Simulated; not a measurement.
# V_H (site 2) (−1) in a 72-atom cell of BeH2 (Ibam), part 2 of 2

One charge state (−1) of a vacancy in BeH2 (Ibam), run in a cell of 72 host atoms with 1 H taken out.

Plane-wave PAW DFT, PBEsol; relaxation and single points of a defect supercell at fixed charge in a uniform background.

So far: Set-up; Relaxation, PBEsol.

### 3. Levels and charges at this geometry

Level of this step: plane-wave PAW DFT, PBEsol; single point of a charged defect supercell on the structure relaxed with PBEsol.

The relaxed structure is kept and the sampling changed to a 2×2×2 shifted mesh. This run also reports how far each state near the gap is spread.

The sampling is now a 2×2×2 shifted mesh.

qm1.point/input.yaml reads:

```yaml
crystal:
  checkpoint: "../qm1.relax.run"
  host: checkpoint
total_charge: -1
basis:
  ecutwfc: 420
  xc_grid: 2
hamiltonian:
  xc: pbesol
kpoints:
  mp_grid: { grid: [2, 2, 2], shift: [0.5, 0.5, 0.5] }
scf:
  occupations: { method: fermi_dirac, width: 0.01 }
  max_iter: 100
output:
  forces: true
  eigenvalues: true
  charged_corrections:
    epsilon: [3.63, 3.74, 3.59]
    static_epsilon: [4.37, 5.16, 5.26]
    defect_position: [0.53931, 0.46069, 0.280419]
  eigenstates: { localisation: true }
  populations: true
  band_densities: [{ bands: [v1, v1] }, { bands: [c1, c1] }]
  write_density: true
  write_potential: true
  volumetric_format: npy
checkpoint:
  read: "../qm1.relax.run"
  write: "../qm1.point.run"
  compress: false
  write_wavefunctions: false
  write_every: 100000
```

Started as:

```
$ dft run input.yaml --threads 4 --pin off --max-ram 7536MiB --backend cpu --events-out ev --progress --plain --runs-dir out
```

Numbers of over 12 decimals in the logs are rounded to 6 here.

What it wrote:

```text
[...]
crystal.checkpoint: the structure is that of <dir>, a `relax` run, at its step 7: its result, under pbesol at a charge of -1 e; 71 atoms read, 0 with a starting moment; crystal.structure_sha256 for this input is
[...]
Crystal: 71 atoms, lattice volume = 527.207 Å³
Basis set: ecut = 420 eV, 10305 PW (Γ), exchange–correlation on 160×120×144 points (8 copies of the dense FFT grid, shifted against one another)
Bands: 119, of which v1, the nominal top of the filled ones, is band 48 counted from 1 (47 counted from 0)
Symmetry: 1 space group operations
[...]
k-points: 4 of 8 (time reversal used)
[...]
iter 1 solved again at ethr=2.66e-6 eV; its pass at ethr=3.10e-3 eV (dr2=2.55e-3 eV) is discarded
[...]
SCF iter   5: F=-2902.726908 eV  HF=-2902.726908 eV  |F-HF|=1.79e-8  |Δ(HF+E_count)|=   4.39e-7  Δρ=1.81e-6  dr2=2.62e-8  ethr=1.04e-10  ⟨swp⟩=13.2  Hψ=2931  notcnv=0
SCF 1 converged in 5 iterations: F = -2902.726908 eV  dr2 = 2.62e-8
[...]
SCF converged after 5 iterations
Free energy (F): -2902.726908 eV
[...]
Internal energy: -2902.726908 eV  (E = F + TS)
E sigma→0 (E₀):  -2902.726908 eV
Fermi energy:    3.181566 eV
[...]
--- Forces (eV/Å), atoms counted from 1 ---
  atom   1  Be    -0.00651371     0.01802274     0.00053687
  atom   2  Be    -0.00084594     0.00552779     0.01771651
  [... 11 atoms left out ...]
  atom  14  Be    -0.02960940     0.07505182    -0.01718319
  [... 6 atoms left out ...]
  atom  21  Be     0.00703640    -0.02493437    -0.02284091
  [... 1 atom left out ...]
  atom  23  Be    -0.00241872    -0.04191440    -0.01199932
  [... 11 atoms left out ...]
  atom  35  H     -0.05242437    -0.02687618     0.01493841
  [... 5 atoms left out ...]
  atom  41  H      0.00000728    -0.01706120     0.00396046
  [... 1 atom left out ...]
  atom  43  H      0.03320671    -0.00847497     0.00269659
  [... 13 atoms left out ...]
  atom  57  H     -0.02751622     0.00030110     0.01955570
  [... 1 atom left out ...]
  atom  59  H     -0.05773247    -0.02208070    -0.00061261
  [... 5 atoms left out ...]
  atom  65  H     -0.01252577    -0.02895105     0.03042072
  [... 3 atoms left out ...]
  atom  69  H      0.01605503    -0.02001159    -0.00933206
  [... 2 atoms left out ...]
  max |Σ_I F_I| component: 2.11e-5 eV/Å
[...]
F Makov-Payne    = n/a  (the rows are of the electrons' constant alone; dft place-levels tells what screens the charge)
[...]
--- Band table (eV) ---
[...]
[... further k-points left out ...]
--- Löwdin populations: 71 sites ---
  site symbol       q [e]
     0     Be      0.6011
     1     Be      0.5843
  [... 11 atoms left out ...]
    13     Be      0.8851
  [... 6 atoms left out ...]
    20     Be      0.5937
  [... 1 atom left out ...]
    22     Be      0.9290
  [... 11 atoms left out ...]
    34      H      1.5949
  [... 5 atoms left out ...]
    40      H      1.5980
  [... 1 atom left out ...]
    42      H      1.5969
  [... 13 atoms left out ...]
    56      H      1.5801
  [... 1 atom left out ...]
    58      H      1.5955
  [... 5 atoms left out ...]
    64      H      1.5921
  [... 3 atoms left out ...]
    68      H      1.5887
  [... 2 atoms left out ...]
  spilling = 0.068064 (of n_electrons = 96.000000)
--- Band densities, each state counted as filled ---
  window                                       electrons  max residual (eV)  cut levels
  bands: [v1, v1]                               2.000000             3.5e-9           0
  bands: [c1, c1]                               2.000000             3.2e-4           0
```

Wall time 17 s (4 threads of Arm Neoverse V1, shared host); peak memory 1.5 GiB.

Under PBEsol at a 2×2×2 shifted mesh the largest force component on this structure is 0.10 eV/Å.

From eigenstates.tsv, first k-point; energies on the run's zero. The participation number counts the atoms that a state is spread over, of 71; bands count from 0.

```
spin  band  energy (eV)  occupation  participation  largest share on  share
both    42       -1.643        2.00           41.0               H65   0.06
both    43       -1.600        2.00           43.7               H39   0.05
both    44       -1.503        2.00           48.7               H65   0.04
both    45       -1.391        2.00           24.8               H69   0.12
both    46       -1.123        2.00           28.2               H43   0.13
both    47        1.878        2.00            7.3              Be23   0.26
both    48        4.500        0.00           56.0               H54   0.03
both    49        4.647        0.00           62.8              Be24   0.03
both    50        4.752        0.00           64.7               H58   0.02
both    51        4.776        0.00           66.9               H61   0.02
both    52        4.852        0.00           60.5              Be12   0.04
```

Under PBEsol at the first k-point of a 2×2×2 shifted mesh, the highest filled state is spread over 7 of 71 atoms, and the lowest empty one, 2.62 eV above it, is spread over 56 of 71 atoms.

Valence electrons by atom (Löwdin), nearest atoms first, with the excess over far atoms of the same element, which can also hold differences between inequivalent host sites (the log counts sites from 0):

| atom | distance from the centre (Å) | electrons | excess |
| --- | --- | --- | --- |
| Be14 | 1.28 | 0.885 | 0.306 |
| Be23 | 1.32 | 0.929 | 0.350 |
| H41 | 2.26 | 1.598 | 0.007 |
| H65 | 2.28 | 1.592 | 0.001 |
| H69 | 2.32 | 1.589 | -0.003 |
| H59 | 2.35 | 1.595 | 0.004 |
| H43 | 2.36 | 1.597 | 0.006 |
| H35 | 2.37 | 1.595 | 0.004 |

Smooth density of the highest filled band in the ab plane at fractional z = 0.280, through the centre, with atoms of Be and H within 0.45 Å of it.

Values in Å⁻³, 13 rows by 16 columns, each cell a mean:
```
0.00 0.00 0.00 0.00 0.00 0.00 0.00 0.00 0.00 0.00 0.00 0.00 0.00 0.00 0.00 0.00
0.00 0.00 0.00 0.00 0.01 0.00 0.00 0.00 0.00 0.00 0.00 0.00 0.00 0.00 0.00 0.00
0.00 0.00 0.00 0.01 0.02 0.01 0.00 0.00 0.00 0.00 0.00 0.00 0.00 0.00 0.00 0.00
0.00 0.00 0.00 0.01 0.02 0.03 0.00 0.00 0.00 0.00 0.00 0.00 0.00 0.00 0.00 0.00
0.00 0.00 0.00 0.02 0.03 0.04 0.02 0.04 0.02 0.00 0.00 0.00 0.00 0.00 0.00 0.00
0.00 0.00 0.00 0.01 0.02 0.01 0.03 0.15 0.09 0.03 0.00 0.00 0.00 0.00 0.00 0.00
0.00 0.00 0.00 0.00 0.01 0.00 0.04 0.19 0.20 0.08 0.02 0.00 0.00 0.00 0.00 0.00
0.00 0.00 0.00 0.00 0.00 0.00 0.01 0.09 0.18 0.13 0.04 0.01 0.00 0.00 0.00 0.00
0.00 0.00 0.00 0.00 0.00 0.00 0.00 0.02 0.07 0.10 0.05 0.01 0.00 0.00 0.00 0.00
0.00 0.00 0.00 0.00 0.00 0.00 0.00 0.00 0.02 0.03 0.03 0.01 0.00 0.00 0.00 0.00
0.00 0.00 0.00 0.00 0.00 0.00 0.00 0.00 0.00 0.00 0.01 0.00 0.00 0.00 0.00 0.00
0.00 0.00 0.00 0.00 0.00 0.00 0.00 0.00 0.00 0.00 0.00 0.00 0.00 0.00 0.00 0.00
0.00 0.01 0.01 0.00 0.00 0.00 0.00 0.00 0.00 0.00 0.00 0.00 0.00 0.00 0.00 0.00
```
Columns run along a (11.6 Å), rows up along b (8.5 Å). Atoms in or near the plane, at fractional coordinates: Be at (0.41, 0.58), Be at (0.11, 0.89), H at (0.16, 0.00), H at (0.35, 0.99), H at (0.96, 0.53), H at (0.96, 0.04), H at (0.54, 0.98), H at (0.15, 0.51), H at (0.75, 0.41), H at (0.34, 0.50).

Smooth density of the lowest empty band in the ab plane at fractional z = 0.280, through the centre, with atoms of Be and H within 0.45 Å of it.

Values in units of 1e-2 Å⁻³, 13 rows by 16 columns, each cell a mean:
```
0.2 0.4 0.2 0.3 0.3 0.3 0.4 0.3 1.5 1.4 0.3 0.1 0.2 0.3 0.2 0.2
0.3 0.3 0.2 0.1 0.2 0.2 0.2 0.3 0.7 1.1 0.5 0.2 0.2 0.4 0.3 0.3
0.3 0.2 0.1 0.0 0.1 0.2 0.2 0.2 0.4 0.6 0.5 0.3 0.3 0.5 0.4 0.3
0.3 0.3 0.3 0.1 0.1 0.1 0.2 0.2 0.2 0.3 0.3 0.2 0.3 0.6 0.6 0.4
0.4 0.4 0.4 0.3 0.1 0.1 0.1 0.2 0.2 0.2 0.2 0.1 0.2 0.5 0.8 0.7
0.5 0.4 0.4 0.3 0.1 0.1 0.1 0.2 0.2 0.2 0.3 0.3 0.1 0.2 0.6 0.9
0.8 0.5 0.2 0.1 0.1 0.1 0.1 0.1 0.1 0.1 0.3 0.5 0.4 0.1 0.1 0.4
0.7 0.7 0.3 0.1 0.1 0.1 0.1 0.2 0.1 0.1 0.1 0.3 0.5 0.2 0.1 0.2
0.4 0.5 0.3 0.3 0.3 0.3 0.2 0.2 0.2 0.2 0.1 0.1 0.1 0.2 0.1 0.2
0.2 0.2 0.2 0.3 0.5 0.8 0.6 0.3 0.2 0.2 0.1 0.1 0.1 0.3 0.3 0.2
0.2 0.1 0.1 0.2 0.5 1.3 1.4 0.7 0.3 0.2 0.1 0.2 0.2 0.4 0.5 0.4
0.2 0.1 0.1 0.1 0.3 1.2 1.8 0.9 0.3 0.2 0.2 0.4 0.3 0.3 0.3 0.3
0.2 0.2 0.3 0.3 0.2 0.7 1.1 0.5 0.8 0.5 0.3 0.3 0.3 0.2 0.2 0.1
```
Columns run along a (11.6 Å), rows up along b (8.5 Å). Atoms in or near the plane, at fractional coordinates: Be at (0.41, 0.58), Be at (0.11, 0.89), H at (0.16, 0.00), H at (0.35, 0.99), H at (0.96, 0.53), H at (0.96, 0.04), H at (0.54, 0.98), H at (0.15, 0.51), H at (0.75, 0.41), H at (0.34, 0.50).

Electrostatic potential energy in the ab plane at fractional z = 0.280, through the centre, with atoms of Be and H within 0.45 Å of it. With pseudopotentials it is smooth inside the atoms' cores, unlike the true potential.

Ten even steps from '0' (-22 eV) to '9' (6 eV), each cell a mean:
```
301553688863688760059999888999987
400157887788898886358999988999998
730037888888999999889999987899999
874247899888999999999999998899999
987667899999999999999999999999999
999888899988999999999999999999999
999877899987789999999999999999999
999876689874247999999999999999999
899864368872002799999999999998888
678774236774000389999999999997676
246315446425300179999999999998554
104401667611641279999998889999865
412643688864787789999998778999987
755688899999999999999998756899998
987789999999999999999999864799999
998899999999999999988999987789999
999999999999999999998899987789999
999999999999999999998889987678999
999999999999999999988788987557899
999999999999999999987567887656789
999999999999888999997424788766789
999889999888888889998633688886578
888647998757877777899865678997567
656502788711777741489987788999877
```
Columns run along a (11.6 Å; values clipped at the 3rd and 97th percentile), rows up along b (8.5 Å). Atoms in or near the plane, at fractional coordinates: Be at (0.41, 0.58), Be at (0.11, 0.89), H at (0.16, 0.00), H at (0.35, 0.99), H at (0.96, 0.53), H at (0.96, 0.04), H at (0.54, 0.98), H at (0.15, 0.51), H at (0.75, 0.41), H at (0.34, 0.50).

From the caveats of place-levels on the PBEsol run of this state at a 2×2×2 shifted mesh, each cut to its opening words:

- charge −1: it parts from the run at its places by a charge that spreads by about 1.3 Å along one vector (1.1 Å or more is wide), by its potential at epsilon [3.63, 3.74, [...]
- charge −1: its alignment with the host at atomic sites is doubtful: the mean over the far sites moves by -0.0854 eV from their farther parts to their nearer, more than [...]
- charge −1: its displacements don't fall off away from the defect: farther atoms stand 0.029 Å off the host's places

### 4. Results

```yaml
charge: −1
total_moment: none, the run has no spin polarisation
energy_gained_in_the_first_finished_relaxation_of_this_state_as_set_up: 1.04 eV, from the randomly displaced start
largest_displacement_from_the_ideal_sites: 0.18 Å
atoms_nearest_to_the_centre: Be 1.28, Be 1.32, H 2.26, H 2.28, H 2.32, H 2.35, H 2.36, H 2.37, Be 2.38 Å
highest_filled_state_at_the_first_k_point: spread over 7 of 71 atoms
lowest_empty_state_at_the_first_k_point: 2.62 eV above it, spread over 56 of 71 atoms
```

At charge −1 the cell relaxes by 1.04 eV from its start (a figure that depends in part on that start) in its first finished relaxation; after the last one (PBEsol) atoms stand up to 0.18 Å from the ideal sites; at the first k-point the highest filled state is spread over 7 of 71 atoms and the lowest empty one lies 2.62 eV above it. place-levels (PBEsol) holds charge −1 at 0 μB, and puts (0/−1) at 3.52 eV above the valence top, with a gap of 4.83 eV. The energy fell by 1.038 eV from the randomly displaced start; against the sites as typed, Be21 ends farthest off, by 0.18 Å. Against a neutral run at the same places, place-levels reads the difference in charge as wide (1.28 Å where it is widest against the cell, wide from 1.13 Å); the carrier so read can be that of either run. What this leaves open: the images are only 8.0 Å apart; PBEsol makes the gap too small and tends to spread out bound carriers.

[Logs are printed without paths, hosts, clocks, repeated set-up lines and the standing remarks that a program may print on its own settings, such as how far it seeks lower states.]

[Hosts, paths, dates, database ids (printed as entryN), source tags and the programs' standing remarks are cut or masked in the printed files.]

[A defect's name tells the site on which it was built; relaxed atoms can leave that site.]

[For some hosts the program warned that the k-mesh of the response run may be too coarse for force constants and the static dielectric constant; such warnings are not shown here.]
